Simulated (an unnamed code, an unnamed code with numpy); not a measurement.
# YN: the band gap under zero-point and thermal motion, part 3 of 4

Wanted: the zero-point renormalisation and temperature dependence of the gap of YN.

unnamed code; DFT PBE, scalar-relativistic, plane waves, PAW; PAW set soft_1.

So far, gap on the ground-state mesh (eV): step 2 (run at the given cell) 0.177; step 3 (curvature at the band edges) 0.177.

### 7. Displaced supercell, sign 1

All modes are displaced at once by their r.m.s. amplitudes at 0 K with random signs.

Input file input.yaml:

```yaml
crystal:
  lattice:
    - [0.0, 7.3155, 7.3155]
    - [7.3155, 0.0, 7.3155]
    - [7.3155, 7.3155, 0.0]
  atoms:
    - { symbol: "Y", position: [0.0047847387, 0.0007855851, -0.0047865637] }
    - { symbol: "Y", position: [0.3291805139, 0.0055141222, 0.0001492753] }
    - { symbol: "Y", position: [0.6675382329, -0.0009627762, 0.0002207578] }
    - { symbol: "Y", position: [-0.0041458337, 0.3396633522, 0.0024282779] }
    - { symbol: "Y", position: [0.3316212041, 0.3373732688, -0.0042890443] }
    - { symbol: "Y", position: [0.6608319592, 0.3325607791, 0.0031714138] }
    - { symbol: "Y", position: [0.0037678008, 0.6646000579, -0.0058422941] }
    - { symbol: "Y", position: [0.3348816899, 0.6719044812, -0.0001052139] }
    - { symbol: "Y", position: [0.660394793, 0.6716244254, 0.0045602011] }
    - { symbol: "Y", position: [0.0016824001, 0.0030234182, 0.3305635264] }
    - { symbol: "Y", position: [0.3347162824, -0.0040037612, 0.3306854534] }
    - { symbol: "Y", position: [0.6698351198, -0.0012016111, 0.3352617662] }
    - { symbol: "Y", position: [0.0017069484, 0.3336943863, 0.3286899856] }
    - { symbol: "Y", position: [0.3331765228, 0.3255783277, 0.34049962] }
    - { symbol: "Y", position: [0.663972488, 0.3349900707, 0.3362340146] }
    - { symbol: "Y", position: [-0.0044516738, 0.6659388743, 0.3325775151] }
    - { symbol: "Y", position: [0.3294847238, 0.6600416721, 0.3420869492] }
    - { symbol: "Y", position: [0.6706445912, 0.6712307029, 0.330767353] }
    - { symbol: "Y", position: [0.0014389348, -0.0021884903, 0.6639778303] }
    - { symbol: "Y", position: [0.3370740329, 0.0035237031, 0.6550081368] }
    - { symbol: "Y", position: [0.6699755132, -0.0040783332, 0.6687239563] }
    - { symbol: "Y", position: [0.001021174, 0.3315990045, 0.6651395555] }
    - { symbol: "Y", position: [0.3393509428, 0.3275528504, 0.6674753619] }
    - { symbol: "Y", position: [0.6610889539, 0.3320708673, 0.673730533] }
    - { symbol: "Y", position: [-0.0015751085, 0.6673469097, 0.6669815582] }
    - { symbol: "Y", position: [0.3286261391, 0.664856645, 0.6694461137] }
    - { symbol: "Y", position: [0.6671029166, 0.6617801944, 0.6657737279] }
    - { symbol: "N", position: [0.1615064146, 0.1779507367, 0.1642245385] }
    - { symbol: "N", position: [0.504632984, 0.1636407823, 0.1708903755] }
    - { symbol: "N", position: [0.831296158, 0.1700124446, 0.1653359441] }
    - { symbol: "N", position: [0.1694539418, 0.4977815019, 0.1577400587] }
    - { symbol: "N", position: [0.5042356193, 0.4962437579, 0.1779343175] }
    - { symbol: "N", position: [0.8328566289, 0.5073026466, 0.1657251102] }
    - { symbol: "N", position: [0.1673768879, 0.8402087984, 0.1730039644] }
    - { symbol: "N", position: [0.5004891898, 0.8366204702, 0.1678949384] }
    - { symbol: "N", position: [0.8289262823, 0.8317224619, 0.1762911008] }
    - { symbol: "N", position: [0.1651546894, 0.1524898106, 0.506228038] }
    - { symbol: "N", position: [0.5008840634, 0.1566017578, 0.4987715036] }
    - { symbol: "N", position: [0.8281034235, 0.1631628161, 0.5023395703] }
    - { symbol: "N", position: [0.1765062286, 0.5029271093, 0.4883457979] }
    - { symbol: "N", position: [0.493145972, 0.4969312716, 0.5120217565] }
    - { symbol: "N", position: [0.8382470009, 0.5002667195, 0.4964366096] }
    - { symbol: "N", position: [0.1707321871, 0.8333129195, 0.5036779503] }
    - { symbol: "N", position: [0.4980291433, 0.8423320744, 0.5040568767] }
    - { symbol: "N", position: [0.8337858473, 0.833754596, 0.4996566707] }
    - { symbol: "N", position: [0.1750927154, 0.1674460042, 0.8291560561] }
    - { symbol: "N", position: [0.5081861843, 0.157465126, 0.8252728133] }
    - { symbol: "N", position: [0.8294888975, 0.1839190092, 0.833993041] }
    - { symbol: "N", position: [0.1638790231, 0.4972751433, 0.8371014776] }
    - { symbol: "N", position: [0.4976105718, 0.5017753678, 0.8264167851] }
    - { symbol: "N", position: [0.8503179328, 0.5046119239, 0.821721071] }
    - { symbol: "N", position: [0.1700623097, 0.8349482072, 0.8426234987] }
    - { symbol: "N", position: [0.5001845287, 0.8485896707, 0.8302558638] }
    - { symbol: "N", position: [0.8396377763, 0.8335936773, 0.8284078524] }
kpoints:
  mp_grid: { grid: [2, 2, 2] }
hamiltonian:
  xc: pbe
  pseudopotentials: { kind: paw, paw: { folder: soft_1 } }
scf:
  occupations: { method: gaussian, width: 0.01 }
  n_extra_bands: 13
output:
  forces: true
  stress: true
  eigenvalues: true
  eigenstates:
    kpoints: [[0.0, 0.0, 0.0], [0.0, 0.5, 0.5], [0.5, 0.0, 0.5], [0.5, 0.5, 0.0]]
```

Launch:

```
dft run input.yaml --threads 4 --pin off --max-ram 10240MiB --backend cpu --events-out ev --progress --plain --runs-dir out
```

Numbers of over 12 decimals in the logs are rounded to 6 here.

What it wrote:

```text
[...]
Crystal: 54 atoms, lattice volume = 783.001 Å³
Basis set: ecut = 420 eV, 15353 PW (Γ), exchange–correlation on 144×144×144 points (8 copies of the dense FFT grid, shifted against one another)
Bands: 229, of which v1, the nominal top of the filled ones, is band 216 counted from 1 (215 counted from 0)
Symmetry: 1 space group operations
[...]
k-points: 8
[...]
SCF iter   1: F=—  HF=-114377.271740 eV  |F-HF|=—  |Δ(HF+E_count)|=         —  Δρ=5.02e-2  dr2=2.76e1  ethr=3.10e-3  ⟨swp⟩=4.8  Hψ=6717  notcnv=0  defer=3
[...]
SCF iter  10: F=-114373.011182 eV  HF=-114373.011182 eV  |F-HF|=1.24e-8  |Δ(HF+E_count)|=   2.55e-7  Δρ=2.07e-6  dr2=1.95e-8  ethr=2.31e-11  ⟨swp⟩=9.8  Hψ=6271  notcnv=0
SCF 1 converged in 10 iterations: F = -114373.011182 eV  dr2 = 1.95e-8
[...]
SCF converged after 10 iterations
Free energy (F): -114373.011182 eV
[...]
Internal energy: -114373.011182 eV  (E = F + TS)
E sigma→0 (E₀):  -114373.011182 eV
Fermi energy:    12.252785 eV
[...]
--- Forces (eV/Å), atoms counted from 1 ---
  atom   1  Y      0.56650864     0.00414935     0.04212863
  atom   2  Y     -0.57826481    -0.05280420     0.06379865
  atom   3  Y      0.23898739     0.07168820    -0.05049990
  atom   4  Y     -0.80773994    -0.43896947    -0.24538366
  atom   5  Y      0.38091699     0.43209226    -0.39699054
  atom   6  Y      0.00600554     0.70252892     0.25694772
  atom   7  Y      0.69558250     0.19723434     0.06558461
  atom   8  Y     -0.01340625    -0.33220738    -0.32715345
  atom   9  Y     -0.43621837     0.01457827     0.10122442
  atom  10  Y      0.05094602    -0.27338552    -0.62075872
  atom  11  Y      0.41429205     0.26135618     0.15908738
  atom  12  Y      0.00137899    -0.15163612     0.06079966
  atom  13  Y      0.36011604     0.11849658    -0.24759876
  atom  14  Y     -0.19883832    -0.49344545     0.57398329
  atom  15  Y     -0.37993667     0.26001767    -0.03911436
  atom  16  Y      0.14828502     0.51526555     0.57640143
  atom  17  Y     -0.01608977    -0.28648198     0.57553402
  atom  18  Y     -0.06214107    -0.11490682    -0.63317983
  atom  19  Y      0.14849099    -0.15695740     0.14173818
  atom  20  Y      0.57815863     0.98991687    -0.60679437
  atom  21  Y     -0.23741555    -0.45733602    -0.02300162
  atom  22  Y      0.39321475     0.20701841     0.04705083
  atom  23  Y      0.09141934    -0.44237434    -0.47665344
  atom  24  Y     -0.80913378    -0.21800031     0.44425556
  atom  25  Y     -0.29609918    -0.21092105    -0.12644947
  atom  26  Y     -0.18580972     0.12449742     0.63282768
  atom  27  Y      0.52906279    -0.01383163     0.61843419
  atom  28  N     -0.39016582     0.47520144    -0.09994951
  atom  29  N     -0.25818142    -0.72249230     0.16956172
  atom  30  N      0.17652264     0.22988889     0.19832828
  atom  31  N      0.38190603     0.40695756     0.13559972
  atom  32  N     -0.28160334    -0.88760331     0.20980242
  atom  33  N     -0.01733223     0.05347202    -0.32985502
  atom  34  N     -0.72154011    -0.35285092    -0.19604563
  atom  35  N     -0.20397469     0.14646196     0.30087666
  atom  36  N     -0.62010966    -0.33640889     0.43013528
  atom  37  N      0.44781758    -0.48950469     0.98714027
  atom  38  N      0.78356606    -0.22444361     0.74728198
  atom  39  N      0.15176155     0.31833271     0.76299273
  atom  40  N      0.08119673     0.12148245    -0.76483678
  atom  41  N     -0.18330488    -0.04312019     0.45815746
  atom  42  N      0.21264382    -0.06631085    -0.09976106
  atom  43  N      0.00798158    -0.24585964    -0.02143769
  atom  44  N     -1.06445525     0.06830743    -0.50296315
  atom  45  N     -0.37519630     0.18454457     0.06155481
  atom  46  N      0.41702607    -0.28292034    -0.42115631
  atom  47  N      1.18719268     0.24828729     0.33300762
  atom  48  N     -0.74773959     0.26404110    -0.65593049
  atom  49  N      0.00299646     0.09289120     0.55485192
  atom  50  N      0.56569842     0.66717031     0.18191486
  atom  51  N      0.46754620    -0.44405903    -1.02321560
  atom  52  N     -0.32522727    -0.40328300    -0.50843022
  atom  53  N     -0.65584475     0.70554035    -1.30976693
  atom  54  N      0.37855571     0.26071977    -0.16402144
  max |Σ_I F_I| component: 5.40e-5 eV/Å
--- Stress (GPa, compression-positive) ---
        3.930550      -0.052559      -0.002110
       -0.052559       3.457194      -0.039158
       -0.002110      -0.039158       4.200350
  P = ⅓ Tr σ = 3.8627 GPa (38.627 kbar)
--- Band table (eV; the first three rows and the last of 8) ---
  k-point 0: bands = [... 212 lower, 11.7284, 12.0730, 12.0978, 12.1221, 12.8386, 12.8615, 12.8814, 12.8870, ... 9 higher]
  k-point 1: bands = [... 212 lower, 11.3363, 11.3718, 11.4067, 11.4179, 13.5436, 13.5910, 13.6860, 13.7177, ... 9 higher]
  k-point 2: bands = [... 212 lower, 11.3284, 11.3592, 11.3989, 11.4455, 13.5893, 13.6278, 13.6535, 13.6761, ... 9 higher]
  k-point 7: bands = [... 212 lower, 11.3225, 11.3533, 11.4272, 11.4457, 13.5814, 13.6361, 13.6590, 13.6849, ... 9 higher]
```

The job ended after 88 s (4 threads of Arm Neoverse V2, shared host; peak memory 4.5 GiB; 5.8 min of CPU time).

This step gave:

| Quantity | Value |
| --- | --- |
| free energy | -114373.0112 eV |
| pressure | 3.863 GPa |
| energy per atom | -2118.0187 eV |

From the run's Fermi level; bands 1 to 216 are filled. Levels at the listed points:

```
 k1   k2   k3  band 214 (eV)  band 215 (eV)  band 216 (eV)  band 217 (eV)  band 218 (eV)  band 219 (eV)
  0    0    0        -0.1798         -0.155        -0.1307         0.5859         0.6087         0.6287
  0  0.5  0.5        -0.4964        -0.4875        -0.4794         0.1344          1.953          1.983
0.5    0  0.5        -0.4991        -0.4638        -0.4503         0.1793          1.954          2.012
0.5  0.5    0        -0.4995        -0.4897        -0.4611         0.1307          1.939          1.997
```

Force (size) by element, in eV/Å:

```
element  atoms  mean  spread (r.m.s.)  least  largest
      Y     27  0.61             0.24   0.16     1.30
      N     27  0.76             0.34   0.24     1.63
```

The atoms with the largest values:

```
atom        x, y, z (Å)        force (eV/Å)
 N53  12.28, 9.73, 9.87  -0.66, 0.71, -1.31
 Y20   4.82, 7.26, 2.49   0.58, 0.99, -0.61
 N47   7.19, 9.75, 4.87    1.19, 0.25, 0.33
 N51  9.70, 12.23, 9.91  0.47, -0.44, -1.02
 N37   4.82, 4.91, 2.32   0.45, -0.49, 0.99
 N44   9.85, 7.33, 9.81  -1.06, 0.07, -0.50
 N38   4.79, 7.31, 4.81   0.78, -0.22, 0.75
 N48  7.45, 12.17, 7.41  -0.75, 0.26, -0.66
```

The run ends at a pressure of 3.86 GPa, with forces up to 1.6 eV/Å.

### 8. Thermal line, sign -1

The mirror configuration, which cancels the odd orders.

Input file input.yaml:

```yaml
crystal:
  lattice:
    - [0.0, 7.3155, 7.3155]
    - [7.3155, 0.0, 7.3155]
    - [7.3155, 7.3155, 0.0]
  atoms:
    - { symbol: "Y", position: [-0.0047847387, -0.0007855851, 0.0047865637] }
    - { symbol: "Y", position: [0.3374861528, -0.0055141222, -0.0001492753] }
    - { symbol: "Y", position: [0.6657951004, 0.0009627762, -0.0002207578] }
    - { symbol: "Y", position: [0.0041458337, 0.3270033145, -0.0024282779] }
    - { symbol: "Y", position: [0.3350454626, 0.3292933978, 0.0042890443] }
    - { symbol: "Y", position: [0.6725013742, 0.3341058875, -0.0031714138] }
    - { symbol: "Y", position: [-0.0037678008, 0.6687332754, 0.0058422941] }
    - { symbol: "Y", position: [0.3317849768, 0.6614288521, 0.0001052139] }
    - { symbol: "Y", position: [0.6729385403, 0.6617089079, -0.0045602011] }
    - { symbol: "Y", position: [-0.0016824001, -0.0030234182, 0.3361031403] }
    - { symbol: "Y", position: [0.3319503842, 0.0040037612, 0.3359812132] }
    - { symbol: "Y", position: [0.6634982135, 0.0012016111, 0.3314049004] }
    - { symbol: "Y", position: [-0.0017069484, 0.3329722804, 0.3379766811] }
    - { symbol: "Y", position: [0.3334901439, 0.341088339, 0.3261670466] }
    - { symbol: "Y", position: [0.6693608454, 0.331676596, 0.3304326521] }
    - { symbol: "Y", position: [0.0044516738, 0.667394459, 0.3340891515] }
    - { symbol: "Y", position: [0.3371819429, 0.6732916612, 0.3245797174] }
    - { symbol: "Y", position: [0.6626887421, 0.6621026305, 0.3358993137] }
    - { symbol: "Y", position: [-0.0014389348, 0.0021884903, 0.669355503] }
    - { symbol: "Y", position: [0.3295926337, -0.0035237031, 0.6783251966] }
    - { symbol: "Y", position: [0.6633578202, 0.0040783332, 0.6646093771] }
    - { symbol: "Y", position: [-0.001021174, 0.3350676622, 0.6681937778] }
    - { symbol: "Y", position: [0.3273157238, 0.3391138163, 0.6658579715] }
    - { symbol: "Y", position: [0.6722443795, 0.3345957994, 0.6596028004] }
    - { symbol: "Y", position: [0.0015751085, 0.6659864237, 0.6663517751] }
    - { symbol: "Y", position: [0.3380405275, 0.6684766884, 0.6638872196] }
    - { symbol: "Y", position: [0.6662304167, 0.671553139, 0.6675596054] }
    - { symbol: "N", position: [0.1718269187, 0.1553825966, 0.1691087948] }
    - { symbol: "N", position: [0.495367016, 0.169692551, 0.1624429578] }
    - { symbol: "N", position: [0.8353705087, 0.1633208887, 0.1679973892] }
    - { symbol: "N", position: [0.1638793915, 0.5022184981, 0.1755932746] }
    - { symbol: "N", position: [0.4957643807, 0.5037562421, 0.1553990158] }
    - { symbol: "N", position: [0.8338100377, 0.4926973534, 0.1676082231] }
    - { symbol: "N", position: [0.1659564454, 0.8264578683, 0.1603293689] }
    - { symbol: "N", position: [0.4995108102, 0.8300461965, 0.165438395] }
    - { symbol: "N", position: [0.8377403844, 0.8349442047, 0.1570422326] }
    - { symbol: "N", position: [0.168178644, 0.1808435227, 0.493771962] }
    - { symbol: "N", position: [0.4991159366, 0.1767315756, 0.5012284964] }
    - { symbol: "N", position: [0.8385632432, 0.1701705172, 0.4976604297] }
    - { symbol: "N", position: [0.1568271047, 0.4970728907, 0.5116542021] }
    - { symbol: "N", position: [0.506854028, 0.5030687284, 0.4879782435] }
    - { symbol: "N", position: [0.8284196658, 0.4997332805, 0.5035633904] }
    - { symbol: "N", position: [0.1626011462, 0.8333537472, 0.4963220497] }
    - { symbol: "N", position: [0.5019708567, 0.8243345922, 0.4959431233] }
    - { symbol: "N", position: [0.8328808194, 0.8329120707, 0.5003433293] }
    - { symbol: "N", position: [0.1582406179, 0.1658873291, 0.8375106106] }
    - { symbol: "N", position: [0.4918138157, 0.1758682073, 0.8413938534] }
    - { symbol: "N", position: [0.8371777692, 0.1494143241, 0.8326736256] }
    - { symbol: "N", position: [0.1694543102, 0.5027248567, 0.8295651891] }
    - { symbol: "N", position: [0.5023894282, 0.4982246322, 0.8402498816] }
    - { symbol: "N", position: [0.8163487339, 0.4953880761, 0.8449455956] }
    - { symbol: "N", position: [0.1632710236, 0.8317184594, 0.824043168] }
    - { symbol: "N", position: [0.4998154713, 0.818076996, 0.8364108029] }
    - { symbol: "N", position: [0.8270288903, 0.8330729894, 0.8382588143] }
kpoints:
  mp_grid: { grid: [2, 2, 2] }
hamiltonian:
  xc: pbe
  pseudopotentials: { kind: paw, paw: { folder: soft_1 } }
scf:
  occupations: { method: gaussian, width: 0.01 }
  n_extra_bands: 13
output:
  forces: true
  stress: true
  eigenvalues: true
  eigenstates:
    kpoints: [[0.0, 0.0, 0.0], [0.0, 0.5, 0.5], [0.5, 0.0, 0.5], [0.5, 0.5, 0.0]]
```

What it wrote:

```text
[...]
Crystal: 54 atoms, lattice volume = 783.001 Å³
Basis set: ecut = 420 eV, 15353 PW (Γ), exchange–correlation on 144×144×144 points (8 copies of the dense FFT grid, shifted against one another)
Bands: 229, of which v1, the nominal top of the filled ones, is band 216 counted from 1 (215 counted from 0)
Symmetry: 1 space group operations
[...]
k-points: 8
[...]
k-point 0: bands = [... 212 lower, 11.7264, 12.0763, 12.0994, 12.1249, 12.8263, 12.8579, 12.8840, 12.8973, ... 9 higher]
  k-point 1: bands = [... 212 lower, 11.3457, 11.3623, 11.4015, 11.4281, 13.5741, 13.5896, 13.6454, 13.6878, ... 9 higher]
  k-point 2: bands = [... 212 lower, 11.3234, 11.3419, 11.4076, 11.4323, 13.5928, 13.6068, 13.6743, 13.6982, ... 9 higher]
  k-point 7: bands = [... 212 lower, 11.3305, 11.3564, 11.4225, 11.4467, 13.5093, 13.6513, 13.6899, 13.7092, ... 9 higher]
[key lines of the parts left out:]
SCF converged after 10 iterations
Free energy (F): -114372.988850 eV
Fermi energy:    12.252962 eV
P = ⅓ Tr σ = 3.8623 GPa (38.623 kbar)
```

Run time: 88 s. Hardware: 4 threads; peak memory 4.5 GiB.

Numbers from this step:

* free energy: -114372.9888 eV
* pressure: 3.862 GPa
* energy per atom: -2118.0183 eV

From the run's Fermi level; bands 1 to 216 are filled. Levels at the listed points:

```
 k1   k2   k3  band 214 (eV)  band 215 (eV)  band 216 (eV)  band 217 (eV)  band 218 (eV)  band 219 (eV)
  0    0    0        -0.1767        -0.1536        -0.1281         0.5734          0.605          0.631
  0  0.5  0.5        -0.4944        -0.4825         -0.472         0.1368          1.949          1.986
0.5    0  0.5        -0.5014        -0.4589          -0.45         0.1736          1.933          2.034
0.5  0.5    0         -0.493        -0.4817        -0.4656         0.1281          1.922          2.007
```

The run ends at a pressure of 3.86 GPa, with forces up to 1.6 eV/Å.

### 9. The gap's renormalisation

Each thermal configuration displaces all atoms of the supercell along all modes at once, with r.m.s. amplitudes and random signs, and is paired with its mirror image. A pair's edges are averaged and taken against the cell at rest. The pairs give the spread. Only the first pair of displaced runs is shown.

This step: DFT PBE, scalar-relativistic, plane waves, PAW; PAW set soft_1 (unnamed code with numpy post-processing).

This step gave:

```
gap at rest                : 0.1604 eV
modes left out             : 0
atoms                      : 54
zero point renormalisation : 125.2 meV
Fröhlich term left out     : -64.7 meV at 0 K: isotropic Froehlich term of the waves longer than the supercell, not in the shifts above
```

Fixed cell; edges from the mean electrostatic potential; means over the degenerate sets; no Froehlich term for waves longer than the supercell. Renormalisation, by row:

```
T (K)  pairs of lines  gap shift (meV)  standard error (meV)  valence edge (meV)  conduction edge (meV)  potential energy (meV/atom)  harmonic value (meV/atom)  pressure change (GPa)
    0               4            125.2                  10.6                 -32                   93.2                        26.09                      26.67                   0.67
  300               4            236.7                  18.4               -66.6                  170.1                        44.77                      45.06                   1.28
  600               4            375.7                  26.7              -102.3                  273.3                        81.53                      79.78                   2.39
```

Electron-phonon part at fixed cell. Gap against temperature:

```
temperature (K)  gap (eV)
              0     0.286
            300     0.397
            600     0.536
```

(Part 3 of 4 ends here.)

[Launcher and loader lines and one remark on files are left out of these logs.]

[Logs are printed without paths, hosts, clocks, repeated set-up lines and the standing remarks that a program may print on its own settings, such as how far it seeks lower states.]

[Hosts, paths, dates, database ids (printed as entryN), source tags and the programs' standing remarks are cut or masked in the printed files.]
